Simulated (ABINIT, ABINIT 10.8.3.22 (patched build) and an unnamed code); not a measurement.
# Excitons of BP (P6_3mc): kernels and approximations

Wanted: excitons and ε₂ of BP (P6_3mc), with cost.

Method: LDA and many-body steps on it, plane waves, in ABINIT 10.8.3.22 (patched build) and the unnamed code.

## Step 1: Set-up

It takes space group P6_3mc (No. 186, hexagonal). Conventional cell: a = 3.188 Å, b = 3.188 Å, c = 5.290 Å, α = 90.00°, β = 90.00°, γ = 120.00°. B has 4 P at 1.96 to 1.98 Å nearest. Nearest to P lie 4 B at 1.96 to 1.98 Å. Farther neighbours are not listed.

Coordinates:

```cif
data_structure
_symmetry_space_group_name_H-M 'P6_3mc'
_symmetry_Int_Tables_number 186
_cell_length_a 3.1883
_cell_length_b 3.1883
_cell_length_c 5.2901
_cell_angle_alpha 90.000
_cell_angle_beta 90.000
_cell_angle_gamma 120.000
_cell_volume 46.57
loop_
_atom_site_label
_atom_site_type_symbol
_atom_site_symmetry_multiplicity
_atom_site_Wyckoff_symbol
_atom_site_fract_x
_atom_site_fract_y
_atom_site_fract_z
_atom_site_occupancy
B1 B 2 b 0.66667 0.33333 0.50041 1
P1 P 2 b 0.66667 0.33333 0.87459 1
```

The cell and positions are those that the Materials Project relaxed with its own functionals (PBE, PBE+U or r2SCAN), kept fixed. This is not the form that BP usually takes at ambient conditions.

## Step 2: Empty states on the mesh, 3×3×2 mesh, 43 bands

This step: ABINIT 10.8.3.22 (patched build); DFT, LDA, plane waves, norm-conserving pseudopotentials.

The sums over transitions need many empty states on a uniform mesh; this step solves for them.

Input file run.abi:

```
acell 3*1.0 Angstrom
rprim 
  3.188315636131 0.000000000018 0.000000000000
  -1.594157818081 2.761162336164 0.000000000000
  0.000000000000 0.000000000000 5.290073530000
ntypat 2
znucl 5 15
natom 4
typat 1 1 2 2
xred 
  0.666666666667 0.333333333333 0.500407340000
  0.333333333333 0.666666666667 0.000407340000
  0.666666666667 0.333333333333 0.874592660000
  0.333333333333 0.666666666667 0.374592660000
pp_dirpath "pseudos"
pseudos "B.upf, P.upf"
ecut 34
ngkpt 3 3 2
nshiftk 1
shiftk 0 0 0
kptopt 1
chksymbreak 0
iscf -2
irdden 1
istwfk *1
nband 43
nbdbuf 4
tolwfr 1e-09
nstep 60
prtvol 0
indata_prefix "in"
outdata_prefix "out"
tmpdata_prefix "tmp"
```

Launch:

```console
abinit run.abi > log
```

Numbers of over 12 decimals in the logs are rounded to 6 here.

The log of the run:

```text
.Version 10.8.3.22 of ABINIT. v10.8.2 released Aug 2026.

 Symmetries : space group P6_3 m c (#186); Bravais hP (primitive hexag.)
[... echo of the input left out ...]
== DATASET  1 ==================================================================
-   mpi_nproc: 1, omp_nthreads: -1 (-1 if OMP is not activated)

--- !DatasetInfo
iteration_state: {dtset: 1, }
dimensions: {natom: 4, nkpt: 6, mband: 43, nsppol: 1, nspinor: 1, nspden: 1, mpw: 2994, }
cutoff_energies: {ecut:  34.0, pawecutdg:  -1.0, }
[...]
0.92232    0.92232    1.10149    1.10149    1.12412    1.15293    1.15293    1.27100
   1.27100    1.28849    1.29975    1.43748    1.47428    1.49343    1.49343    1.51991
   1.53774    1.53774    1.65911
 prteigrs : prtvol=0 or 1, do not print more k-points.

== END DATASET(S) ==============================================================
================================================================================

 -outvars: echo values of variables after computation  --------
            nband          43
             nkpt           6
          spgroup         186
 [... the other variables as echoed above ...]

 Calculation completed.
```

It took 22 s on 1 MPI rank of Arm Neoverse N1, shared host; peak memory 0.07 GiB.

This step gave:

* gap: 0.9249 eV
* k of the valence top: 0, 0, 0
* k of the conduction bottom: 0.3333, 0.3333, 0
* least direct gap: 2.730 eV
* k points computed: 6
* lowest point of the top converged band, above the valence top: 29.91 eV

On this mesh the gap is 0.925 eV.

The density comes from a self-consistent run that is not shown.

## Step 3: Screening, 3×3×2 mesh, 39 bands, screening to 98 eV

The RPA dielectric matrix is built and inverted for each q.

This step: RPA screening on LDA, plane waves, norm-conserving pseudopotentials.

Changes to run.abi since step 2:

```diff
@@ -22,10 +22,11 @@
 chksymbreak 0
-iscf -2
-irdden 1
 istwfk *1
-nband 43
-nbdbuf 4
-tolwfr 1e-09
-nstep 60
-prtvol 0
+occopt 1
+irdwfk 1
+optdriver 3
+nband 39
+ecuteps 3.6
+inclvkb 2
+awtr 1
+symchi 1
 indata_prefix "in"
```

Launch:

```console
abinit run.abi > log
```

The log of the run:

```text
.Version 10.8.3.22 of ABINIT. v10.8.2 released Aug 2026.

 Symmetries : space group P6_3 m c (#186); Bravais hP (primitive hexag.)
[... echo of the input left out ...]
== DATASET  1 ==================================================================
-   mpi_nproc: 1, omp_nthreads: -1 (-1 if OMP is not activated)

--- !DatasetInfo
iteration_state: {dtset: 1, }
dimensions: {natom: 4, nkpt: 6, mband: 39, nsppol: 1, nspinor: 1, nspden: 1, mpw: 2994, }
cutoff_energies: {ecut:  34.0, pawecutdg:  -1.0, }
[...]
--------------------------------------------------------------------------------
[... chi0 elements left out ...]
 For q-point:  0.000010 0.000020 0.000030
  dielectric constant =  12.9635
  dielectric constant without local fields =  14.2782

  Average fulfillment of the sum rule on Im[epsilon] for q-point    1 :     57.09  [%]
[... wings left out ...]
  q-point number  2        q = ( 0.333333, 0.000000, 0.000000) [r.l.u.]
--------------------------------------------------------------------------------
[... chi0 elements left out ...]
  Average fulfillment of the sum rule on Im[epsilon] for q-point    2 :     67.79  [%]

 [... 4 further q-points ...]
```

Run time: 9.8 s. Hardware: 1 MPI rank; peak memory 0.12 GiB.

This step gave:

| Quantity | Value |
| --- | --- |
| ε∞ with local fields, on this mesh, along the program's q direction | 12.96 |
| the same without local fields | 14.28 |
| plasma frequency | 21.77 eV |
| plane waves in the screening matrix | 99 |

Local fields lower ε∞ by 9 %. On a Γ-centred mesh this coarse the value itself is usually too large, while a short band sum pulls it down.

## Step 4: Self-energy, 3×3×2 mesh, 39 bands, screening to 98 eV

The self-energy is evaluated for the states that the input lists, and the levels follow from it, in one-shot runs by the linearised quasiparticle equation.

This step: G0W0 on LDA, plane waves, norm-conserving pseudopotentials.

Changes to run.abi since step 3:

```diff
@@ -25,8 +25,17 @@
 irdwfk 1
-optdriver 3
+optdriver 4
 nband 39
+gwcalctyp 0
+ecutsigx 34
+symsigma 1
+nkptgw 2
+kptgw 
+  0.0000000000 0.0000000000 0.0000000000
+  0.3333333333 0.3333333333 0.0000000000
+bdgw 
+  7 10
+  6 11
 ecuteps 3.6
-inclvkb 2
-awtr 1
-symchi 1
+irdscr 1
+ppmodel 1
 indata_prefix "in"
```

Launch:

```console
abinit run.abi > log
```

The log of the run:

```text
.Version 10.8.3.22 of ABINIT. v10.8.2 released Aug 2026.

 Symmetries : space group P6_3 m c (#186); Bravais hP (primitive hexag.)
[... echo of the input left out ...]
== DATASET  1 ==================================================================
-   mpi_nproc: 1, omp_nthreads: -1 (-1 if OMP is not activated)

--- !DatasetInfo
iteration_state: {dtset: 1, }
dimensions: {natom: 4, nkpt: 6, mband: 39, nsppol: 1, nspinor: 1, nspden: 1, mpw: 2994, }
cutoff_energies: {ecut:  34.0, pawecutdg:  -1.0, }
[...]
Band     E0 <VxcDFT>   SigX SigC(E0)      Z dSigC/dE  Sig(E)    E-E0       E
[...]
10  14.875 -12.471  -5.829  -4.997   0.780  -0.282 -11.188   1.283  16.158
       11  14.875 -12.471  -5.829  -4.997   0.780  -0.282 -11.188   1.283  16.158

== END DATASET(S) ==============================================================
================================================================================

 -outvars: echo values of variables after computation  --------
           etotal      0.0000000000E+00
            nband          39
             nkpt           6
          spgroup         186
 [... the other variables as echoed above ...]

 Calculation completed.
```

Elapsed: 5.9 s, on 1 MPI rank; peak memory 0.11 GiB.

This step gave:

```
G0W0 gap on the points computed              : 1.580 eV
starting gap on the mesh                     : 0.9249 eV
k of the valence top                         : 0, 0, 0
k of the conduction bottom                   : 0.3333, 0.3333, 0
least direct G0W0 gap on the computed points : 3.537 eV
```

The gap on the mesh goes from 0.92 eV to 1.58 eV, a correction of +0.66 eV.

The gap opens by 0.655 eV; the next steps shift the empty bands rigidly by 0.655 eV. The least direct G0W0 gap is 3.537 eV, so this shift leaves the direct transitions −0.15 eV off.

## Step 5: Excitons

Optical absorption needs the electron-hole interaction, solved here in a basis of vertical transitions on the mesh.

This step: Bethe-Salpeter equation on LDA with a scissors shift, plane waves, norm-conserving pseudopotentials.

Changes to run.abi since step 4:

```diff
@@ -25,17 +25,17 @@
 irdwfk 1
-optdriver 4
-nband 39
-gwcalctyp 0
-ecutsigx 34
-symsigma 1
-nkptgw 2
-kptgw 
-  0.0000000000 0.0000000000 0.0000000000
-  0.3333333333 0.3333333333 0.0000000000
-bdgw 
-  7 10
-  6 11
+optdriver 99
+bs_calctype 1
+mbpt_sciss 0.655 eV
+bs_loband 4
+nband 14
+bs_exchange_term 1
+bs_coulomb_term 11
+bs_coupling 0
+bs_algorithm 1
+bs_freq_mesh 0 9 0.05 eV
+zcut 0.15 eV
 ecuteps 3.6
+ecutwfn 17
+inclvkb 2
 irdscr 1
-ppmodel 1
 indata_prefix "in"
```

Launch:

```console
abinit run.abi > log
```

The log of the run:

```text
.Version 10.8.3.22 of ABINIT. v10.8.2 released Aug 2026.

 Symmetries : space group P6_3 m c (#186); Bravais hP (primitive hexag.)
[... echo of the input left out ...]
== DATASET  1 ==================================================================
-   mpi_nproc: 1, omp_nthreads: -1 (-1 if OMP is not activated)

--- !DatasetInfo
iteration_state: {dtset: 1, }
dimensions: {natom: 4, nkpt: 6, mband: 14, nsppol: 1, nspinor: 1, nspden: 1, mpw: 1075, }
cutoff_energies: {ecut:  17.0, pawecutdg:  -1.0, }
electrons: {nelect:   1.60000000E+01, charge:   0.00000000E+00, occopt:   1.00000000E+00, tsmear:   1.00000000E-02, }

 Exciton: Calculation of dielectric properties by solving the Bethe-Salpeter equation
 in frequency domain and reciprocal space on a transitions basis set.
 Based on a program developed by L. Reining, V. Olevano, F. Sottile,
 S. Albrecht, and G. Onida. Incorporated in ABINIT by M. Giantomassi.

.Using double precision arithmetic ; gwpc =  8

[... cell and pseudopotentials left out ...]
--------------------------------------------------------------------------------

 ==== K-mesh for the wavefunctions ====
 Number of points in the irreducible wedge :     6
[... list of points left out ...]
 Together with 12 symmetry operations and time-reversal symmetry
 yields    18 points in the full Brillouin Zone.

 ==== Q-mesh for the screening function ====
 Number of points in the irreducible wedge :     6
[... list of points left out ...]
 Together with 12 symmetry operations and time-reversal symmetry
 yields    18 points in the full Brillouin Zone.

 vcoul_init : cutoff-mode = AUXILIARY_FUNCTION
 q-points for optical limit:   1
     1)      0.000010    0.000020    0.000030
 setmesh: FFT mesh size selected  =    15x   15x   30
          total number of points  =         6750

 ==== Fundamental parameters for the solution of the Bethe-Salpeter equation: ====
 Algorithm: Direct diagonalization.
 Dimension of the v, W matrices,  npweps  = 99
 Cutoff for the wavefunctions,    npwwfn  = 1075
 Number of k-points in the IBZ,   nkibz   = 6
 Highest empty band included,     nband   = 14
 === Spin UP ===
 Number of resonant transitions          540
 Lowest occupied state                   4
 Highest occupied state                  8
 Lowest unoccupied state                 9
 Highest unoccupied state                14
 Minimum frequency [eV]           Emin    =   0.00
 Maximum frequency [eV]           Emax    =   9.00
 Frequency step [eV]              dE      =   0.05
 Lorentzian broadening [eV]       eta     =   0.15
 RPA L0 with KS energies and KS wavefunctions
 Scissors operator energy [eV] =          0.66
 Local fields effects (v term) included
 Excitonic effects (W term) included
 Full W_GG' included
 W is read from an external SCR file
 Resonant-only calculation (Hermitian case)

 Calculating epsilon_Macro(q-->0,w), along the following directions:
 q = (  0.830445  0.000000  0.000000) [r.l.u.]
 q = (  0.000000  0.830445  0.000000) [r.l.u.]
 q = (  0.000000  0.000000  1.591039) [r.l.u.]
 q = (  0.958915 -0.479458  0.000000) [r.l.u.]
 q = (  0.000000  0.830445  0.000000) [r.l.u.]
 q = (  0.000000  0.000000  1.591039) [r.l.u.]
 Number of electrons calculated from density =   15.9988; Expected =   16.0000
 average of density, n =  0.050907
 r_s =    1.6738
 omega_plasma =   21.7643 [eV]

. Writing resonant excitonic Hamiltonian on file out_BSR; file size=   0.00 [Gb].
 Direct diagonalization of the resonant excitonic Hamiltonian, Matrix size= 540
. Using LAPACK sequential version.
 Excitonic eigenvalues in eV up to n=   32
   3.06065   3.09853   3.09857   3.15427   3.44451   3.44518   3.50924   3.52634
   3.52643   3.56022   3.56022   3.62024   3.62048   3.62688   3.62776   3.63332
   4.00447   4.10366   4.67419   4.67477   4.74088   4.75934   4.75991   4.79607
   5.07501   5.09058   5.09187   5.24798   5.25134   5.25962   5.26056   5.31443

 First excitonic eigenvalue=    3.06 [eV]
 Last  excitonic eigenvalue=   17.77 [eV]

 GW  direct gap       3.38  0.00 [eV]
 EXC direct gap       3.06  0.00 [eV]
 EXC binding energy   0.32  0.00 [eV]

 Excitonic eigenvalues up to the GW energy gap [eV]
  1 (  3.06  0.00)
  2 (  3.10  0.00)
  3 (  3.10  0.00)
  4 (  3.15  0.00)

 Macroscopic dielectric function:
 omega [eV] <KS_RPA_nlf>  <GW_RPA_nlf>  <BSE>
   0.0000  13.3771   0.0000  12.0269   0.0000  13.5432   0.0000
   0.0500  13.3782   0.0070  12.0277   0.0047  13.5444   0.0070
   0.1000  13.3817   0.0140  12.0301   0.0095  13.5479   0.0141
   0.1500  13.3875   0.0210  12.0340   0.0143  13.5537   0.0211
   0.2000  13.3957   0.0281  12.0395   0.0190  13.5619   0.0282
   0.2500  13.4061   0.0351  12.0467   0.0238  13.5724   0.0353
   0.3000  13.4190   0.0423  12.0554   0.0287  13.5853   0.0425
   0.3500  13.4342   0.0495  12.0657   0.0335  13.6006   0.0497
   0.4000  13.4518   0.0568  12.0777   0.0384  13.6183   0.0570
   0.4500  13.4719   0.0642  12.0912   0.0433  13.6385   0.0644

 Writing KS-RPA macroscopic dielectric function without local fields to file: out_RPA_NLF_MDF
 Writing GW-RPA macroscopic dielectric function without local fields to file: out_GW_NLF_MDF
 Writing EXC Macroscopic dielectric function to file: out_EXC_MDF

== END DATASET(S) ==============================================================
================================================================================

 -outvars: echo values of variables after computation  --------
           etotal      0.0000000000E+00
            nband          14
             nkpt           6
          spgroup         186
 [... the other variables as echoed above ...]

 Calculation completed.
```

The job ended after 23 s (1 MPI rank; peak memory 0.07 GiB).

This step gave:

* direct gap of the transition levels: 3.385 eV
* transitions in the window: 540
* first strong exciton (over a fiftieth of the strongest listed): 3.154 eV
* lowest state: 3.061 eV
* binding of the lowest state below the direct gap: 0.3240 eV
* Coulomb term of one mesh cell: 0.3346 eV

The binding is 0.97 times the screened Coulomb term of one mesh cell (0.33 eV), so it is not shown settled.

The lowest state lies at 3.061 eV, 0.324 eV under the direct gap.

Lines within 3 meV are set at the lowest of them, and the highest group, which the list may cut short, is left out. Exciton lines, with heights relative to the strongest:

| position (eV) | lines merged | oscillator strength, relative |
| --- | --- | --- |
| 3.061 | 1 | 0.0 |
| 3.099 | 2 | 0.0 |
| 3.154 | 1 | 52 |
| 3.445 | 2 | 0.0 |
| 3.509 | 1 | 0.0 |
| 3.526 | 2 | 0.1 |
| 3.560 | 2 | 100 |
| 3.620 | 2 | 0.0 |
| 3.627 | 2 | 0.3 |

The ε₂ has structure finer than the step of the table below, so its rows give means over 0.25 eV, whole bins alone (the curve runs from 0 to 9 eV). Peaks (eV: height): BSE 5.100: 106, 6.200: 38.6; no electron-hole interaction 5.950: 77.6; Kohn-Sham, no shift 5.300: 77.4.

Mean over the three Cartesian directions of q; broadening 0.15 eV; transition window only. Limits: finite bands, cutoff and mesh; coarse k mesh; exciton not shown settled in the k mesh. The ε₂ by photon energy; means over each step:

| photon energy (eV) | BSE | no electron-hole interaction | Kohn-Sham, no shift |
| --- | --- | --- | --- |
| 0.25 | 0.0354 | 0.0239 | 0.0352 |
| 0.50 | 0.0719 | 0.0484 | 0.0718 |
| 0.75 | 0.111 | 0.0742 | 0.111 |
| 1.00 | 0.154 | 0.102 | 0.156 |
| 1.25 | 0.204 | 0.133 | 0.208 |
| 1.50 | 0.263 | 0.169 | 0.273 |
| 1.75 | 0.336 | 0.211 | 0.360 |
| 2.00 | 0.432 | 0.264 | 0.491 |
| 2.25 | 0.568 | 0.332 | 0.742 |
| 2.50 | 0.789 | 0.430 | 1.52 |
| 2.75 | 1.26 | 0.589 | 3.07 |
| 3.00 | 2.88 | 0.944 | 3.61 |
| 3.25 | 4.53 | 2.23 | 5.03 |
| 3.50 | 6.84 | 3.09 | 6.60 |
| 3.75 | 6.72 | 4.57 | 5.92 |
| 4.00 | 9.64 | 4.91 | 3.32 |
| 4.25 | 6.74 | 7.60 | 3.94 |
| 4.50 | 8.46 | 4.34 | 6.80 |
| 4.75 | 20.6 | 3.34 | 17.7 |
| 5.00 | 74.7 | 4.67 | 35.6 |
| 5.25 | 66.5 | 9.41 | 69.7 |
| 5.50 | 38.5 | 24.6 | 62.1 |
| 5.75 | 19.7 | 47.1 | 41.7 |
| 6.00 | 23.6 | 73.7 | 36.2 |
| 6.25 | 34.9 | 52.4 | 19.2 |
| 6.50 | 17.4 | 39.3 | 11.1 |
| 6.75 | 10.3 | 30.4 | 9.75 |
| 7.00 | 7.11 | 14.4 | 8.97 |
| 7.25 | 6.01 | 11.0 | 11.1 |
| 7.50 | 6.41 | 8.62 | 7.78 |
| 7.75 | 6.54 | 10.4 | 9.09 |
| 8.00 | 7.21 | 9.92 | 12.4 |
| 8.25 | 9.61 | 7.66 | 7.03 |
| 8.50 | 5.97 | 11.0 | 3.10 |
| 8.75 | 2.88 | 10.7 | 1.92 |

## Step 6: Triplet (no exchange term)

Changes to run.abi since step 5:

```diff
@@ -29,4 +29,4 @@
 bs_loband 4
-nband 14
-bs_exchange_term 1
+nband 12
+bs_exchange_term 0
 bs_coulomb_term 11
@@ -34,3 +34,3 @@
 bs_algorithm 1
-bs_freq_mesh 0 9 0.05 eV
+bs_freq_mesh 0 7 0.05 eV
 zcut 0.15 eV
```

Launch:

```console
abinit run.abi > log
```

The log of the run:

```text
.Version 10.8.3.22 of ABINIT. v10.8.2 released Aug 2026.

 Symmetries : space group P6_3 m c (#186); Bravais hP (primitive hexag.)
[... echo of the input left out ...]
== DATASET  1 ==================================================================
-   mpi_nproc: 1, omp_nthreads: -1 (-1 if OMP is not activated)

--- !DatasetInfo
iteration_state: {dtset: 1, }
dimensions: {natom: 4, nkpt: 6, mband: 12, nsppol: 1, nspinor: 1, nspden: 1, mpw: 1075, }
cutoff_energies: {ecut:  17.0, pawecutdg:  -1.0, }
electrons: {nelect:   1.60000000E+01, charge:   0.00000000E+00, occopt:   1.00000000E+00, tsmear:   1.00000000E-02, }

 Exciton: Calculation of dielectric properties by solving the Bethe-Salpeter equation
 in frequency domain and reciprocal space on a transitions basis set.
 Based on a program developed by L. Reining, V. Olevano, F. Sottile,
 S. Albrecht, and G. Onida. Incorporated in ABINIT by M. Giantomassi.

.Using double precision arithmetic ; gwpc =  8

[... cell and pseudopotentials left out ...]
--------------------------------------------------------------------------------

 ==== K-mesh for the wavefunctions ====
 Number of points in the irreducible wedge :     6
[... list of points left out ...]
 Together with 12 symmetry operations and time-reversal symmetry
 yields    18 points in the full Brillouin Zone.

 ==== Q-mesh for the screening function ====
 Number of points in the irreducible wedge :     6
[... list of points left out ...]
 Together with 12 symmetry operations and time-reversal symmetry
 yields    18 points in the full Brillouin Zone.

 vcoul_init : cutoff-mode = AUXILIARY_FUNCTION
 q-points for optical limit:   1
     1)      0.000010    0.000020    0.000030
 setmesh: FFT mesh size selected  =    15x   15x   30
[...]
average of density, n =  0.050907
 r_s =    1.6738
 omega_plasma =   21.7643 [eV]

. Writing resonant excitonic Hamiltonian on file out_BSR; file size=   0.00 [Gb].
 Direct diagonalization of the resonant excitonic Hamiltonian, Matrix size= 360
. Using LAPACK sequential version.
 Excitonic eigenvalues in eV up to n=   32
   3.02711   3.04411   3.04754   3.06496   3.37714   3.37779   3.47918   3.49776
   3.49798   3.50364   3.50405   3.60168   3.60199   3.61607   3.61696   3.63326
   3.94512   3.95980   4.65377   4.65436   4.65831   4.70840   4.74428   4.74484
   4.96167   4.97325   5.01581   5.14976   5.16384   5.17104   5.19044   5.19348

 First excitonic eigenvalue=    3.03 [eV]
 Last  excitonic eigenvalue=   15.25 [eV]

 GW  direct gap       3.38  0.00 [eV]
 EXC direct gap       3.03  0.00 [eV]
 EXC binding energy   0.36  0.00 [eV]

 Excitonic eigenvalues up to the GW energy gap [eV]
  1 (  3.03  0.00)
  2 (  3.04  0.00)
  3 (  3.05  0.00)
  4 (  3.06  0.00)
  5 (  3.38  0.00)
  6 (  3.38  0.00)

 Macroscopic dielectric function:
 omega [eV] <KS_RPA_nlf>  <GW_RPA_nlf>  <BSE>
   0.0000  12.3203   0.0000  11.0697   0.0000  12.9233   0.0000
   0.0500  12.3214   0.0066  11.0704   0.0044  12.9245   0.0073
   0.1000  12.3247   0.0131  11.0726   0.0089  12.9282   0.0147
[...]
0.4000  12.3906   0.0534  11.1172   0.0359  13.0018   0.0596
   0.4500  12.4095   0.0603  11.1299   0.0406  13.0229   0.0673

 Writing KS-RPA macroscopic dielectric function without local fields to file: out_RPA_NLF_MDF
 Writing GW-RPA macroscopic dielectric function without local fields to file: out_GW_NLF_MDF
 Writing EXC Macroscopic dielectric function to file: out_EXC_MDF

== END DATASET(S) ==============================================================
================================================================================

 -outvars: echo values of variables after computation  --------
           etotal      0.0000000000E+00
            nband          12
             nkpt           6
          spgroup         186
 [... the other variables as echoed above ...]

 Calculation completed.
```

It took 12 s on 1 MPI rank; peak memory 0.07 GiB.

The lowest triplet lies at 3.027 eV; without spin-orbit coupling triplets are dark, so no spectrum is read.

(Part 1 of 3 ends here.)

[Paths, hosts, dates, memory and timing lines, banners, echoed tables and standing remarks are left out of the program output.]

[Logs are printed without paths, hosts, clocks, repeated set-up lines and the standing remarks that a program may print on its own settings, such as how far it seeks lower states.]

[Runs of the session that timed out or met a known fault of the program may be left out.]

[Hosts, paths, dates, database ids (printed as entryN), source tags and the programs' standing remarks are cut or masked in the printed files.]

[G0W0 gaps are taken among the corrected bands and points alone; a level outside them can change the order at an edge.]

[Where the unnamed code stands beside ABINIT at settings called matched, ABINIT's density can come from a denser mesh and the files from another edition; pairs whose starting gaps differed by over 0.03 eV were left out, so agreement reads better than it is.]
